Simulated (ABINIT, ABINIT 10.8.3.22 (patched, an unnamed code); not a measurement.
**InP (F-43m): changed settings of a GW run in ABINIT**

Aim: change inputs of a GW run on InP (F-43m) and see what moves.

Method: PBE and many-body steps on it, plane waves, in ABINIT 10.8.3.22 (patched build).

Report form: the programs' logs are mostly left out.

The database entry behind the starting cell differs from later determinations by our own check (0.1 to 0.3 % short, probably kX units), so it need not match the best structure at ambient conditions.

**1. Starting point**

It takes space group F-43m (No. 216, cubic). Conventional cell: a = 5.861 Å, b = 5.861 Å, c = 5.861 Å, α = 90.00°, β = 90.00°, γ = 90.00°. Nearest to In lie 4 P at 2.54 Å. Nearest to P lie 4 In at 2.54 Å. Farther neighbours are not listed.

The cell and positions come from the Crystallography Open Database and are kept as given unless a step says otherwise.

**2. Screening, 4×4×4 mesh, 42 bands, screening to 114.3 eV**

This step: ABINIT 10.8.3.22 (patched build); RPA screening on PBE, plane waves, norm-conserving pseudopotentials.

The RPA dielectric matrix is built and inverted for each q.

run.abi

```
acell 3*1.0 Angstrom
rprim 
  -0.000000000000 2.930500000000 2.930500000000
  2.930500000000 -0.000000000000 2.930500000000
  2.930500000000 2.930500000000 -0.000000000000
ntypat 2
znucl 49 15
natom 2
typat 1 2
xred 
  0.000000000000 0.000000000000 0.000000000000
  0.250000000000 0.250000000000 0.250000000000
pp_dirpath "pseudos"
pseudos "In.upf, P.upf"
ecut 31
ngkpt 4 4 4
nshiftk 1
shiftk 0 0 0
kptopt 1
chksymbreak 0
istwfk *1
occopt 1
irdwfk 1
optdriver 3
nband 42
ecuteps 4.2
inclvkb 2
awtr 1
symchi 1
indata_prefix "in"
outdata_prefix "out"
tmpdata_prefix "tmp"
```

On the command line:

```sh
> abinit run.abi > log
```

Run time: 19 s. Hardware: 1 MPI rank of Arm Neoverse V1, shared host; peak memory 0.18 GiB.

Numbers from this step:

| Quantity | Value |
| --- | --- |
| ε∞ with local fields, on this mesh, along the program's q direction | 42.98 |
| the same without local fields | 45.52 |
| plasma frequency | 22.21 eV |
| plane waves in the screening matrix | 137 |

Local fields lower ε∞ by 6 %. On a Γ-centred mesh this coarse the value itself is usually too large, while a short band sum pulls it down.

**3. Base**

The self-energy is evaluated for the states that the input lists, and the levels follow from it, in one-shot runs by the linearised quasiparticle equation.

This step: G0W0 on PBE, plane waves, norm-conserving pseudopotentials.

Changes to run.abi since step 2:

```diff
@@ -23,8 +23,15 @@
 irdwfk 1
-optdriver 3
+optdriver 4
 nband 42
+gwcalctyp 0
+ecutsigx 31
+symsigma 1
+nkptgw 1
+kptgw 
+  0.0000000000 0.0000000000 0.0000000000
+bdgw 
+  7 13
 ecuteps 4.2
-inclvkb 2
-awtr 1
-symchi 1
+irdscr 1
+ppmodel 1
 indata_prefix "in"
```

On the command line:

```sh
> abinit run.abi > log
```

Wall time 5.2 s (1 MPI rank); peak memory 0.19 GiB.

Numbers from this step:

```yaml
g0w0_gap_on_the_points_computed: 1.021 eV
starting_gap_on_the_mesh: 0.7094 eV
k_of_the_valence_top: 0, 0, 0
k_of_the_conduction_bottom: 0, 0, 0
z_at_the_valence_top: 0.773
z_at_the_conduction_bottom: 0.787
least_direct_g0w0_gap_on_the_computed_points: 1.021 eV
```

The gap on the mesh goes from 0.71 eV to 1.02 eV, a correction of +0.31 eV.

**4. Smaller part of the screening matrix**

Changes to run.abi since step 3:

```diff
@@ -33,3 +33,3 @@
   7 13
-ecuteps 4.2
+ecuteps 1.1
 irdscr 1
```

On the command line:

```sh
> abinit run.abi > log
```

The job ended after 3.1 s (1 MPI rank; peak memory 0.17 GiB).

Numbers from this step:

```yaml
g0w0_gap_on_the_points_computed: 0.8550 eV
starting_gap_on_the_mesh: 0.7094 eV
k_of_the_valence_top: 0, 0, 0
k_of_the_conduction_bottom: 0, 0, 0
z_at_the_valence_top: 0.793
z_at_the_conduction_bottom: 0.804
least_direct_g0w0_gap_on_the_computed_points: 0.8550 eV
```

**5. Another k mesh than the file's**

Changes to run.abi since step 4:

```diff
@@ -15,3 +15,3 @@
 ecut 31
-ngkpt 4 4 4
+ngkpt 5 5 5
 nshiftk 1
@@ -33,3 +33,3 @@
   7 13
-ecuteps 1.1
+ecuteps 4.2
 irdscr 1
```

On the command line:

```sh
> abinit run.abi > log
```

Wall time 1.6 s (1 MPI rank); peak memory 0.05 GiB.

The run stopped with an error after 1.6 s.

The program's words: Cannot continue, basic dimensions/parameters reported in the header do not agree with input file. Check consistency between the content of the WFK external file and the input file.

The fault put into this input: another k mesh than the file's.

**6. The runs together**

Times are wall times on 1 MPI rank of Arm Neoverse V1, shared host, good to a factor of about two. A run's time includes the screening step that it read.

| run | mesh | bands | screening cutoff (eV) | DFT gap (eV) | gap on the mesh (eV) | direct (eV) | ε∞ used | time |
| --- | --- | --- | --- | --- | --- | --- | --- | --- |
| base | 4×4×4 | 42 | 114.3 | 0.709 | 1.021 | 1.021 | 42.98 | 24 s |
| smaller part of the screening matrix | 4×4×4 | 42 | 29.9 | 0.709 | 0.855 | 0.855 | 42.98 | 22 s |

**7. Results**

| Quantity | Value |
| --- | --- |
| base | 1.021 eV |
| smaller part of the screening matrix | 0.855 eV |
| known limits | not at the basis limit; exchange with frozen shells missing; mesh may overstate the screening; no spin-orbit coupling; coarse k mesh |

What this shows: Smaller part of the screening matrix: −0.166 eV against base (keys changed: ecuteps). Bands and cutoff are finite, so the gap is not at the basis limit. The miss can reach some tenths of an eV and take either sign; the mesh is an error of its own. In the G0W0 runs levels were corrected at 1 k point alone, so a gap called «on the mesh» is the least over those, and an edge elsewhere would be missed. The 4×4×4 mesh is coarse for this cell, which bears on the long-range parts of exchange and screening. The norm-conserving file of at least one element keeps a d shell over frozen s and p shells of the same row. Exchange with those shells is missing from the self-energy, an error of 0.3 to 0.9 eV in cases checked, whose sign depends on which edge lies on those atoms. For the PBE start: The RPA ε∞ on this mesh reaches over 25; with a narrow direct gap a coarse mesh can overstate it, and the correction is then too small. The many-body steps are scalar-relativistic: spin-orbit coupling is not in them.

[Paths, hosts, dates, memory and timing lines, banners, echoed tables and standing remarks are left out of the program output.]

[Logs are printed without paths, hosts, clocks, repeated set-up lines and the standing remarks that a program may print on its own settings, such as how far it seeks lower states.]

[Runs of the session that timed out or met a known fault of the program may be left out.]

[Hosts, paths, dates, database ids (printed as entryN), source tags and the programs' standing remarks are cut or masked in the printed files.]

[G0W0 gaps are taken among the corrected bands and points alone; a level outside them can change the order at an edge.]

[Where the unnamed code stands beside ABINIT at settings called matched, ABINIT's density can come from a denser mesh and the files from another edition; pairs whose starting gaps differed by over 0.03 eV were left out, so agreement reads better than it is.]
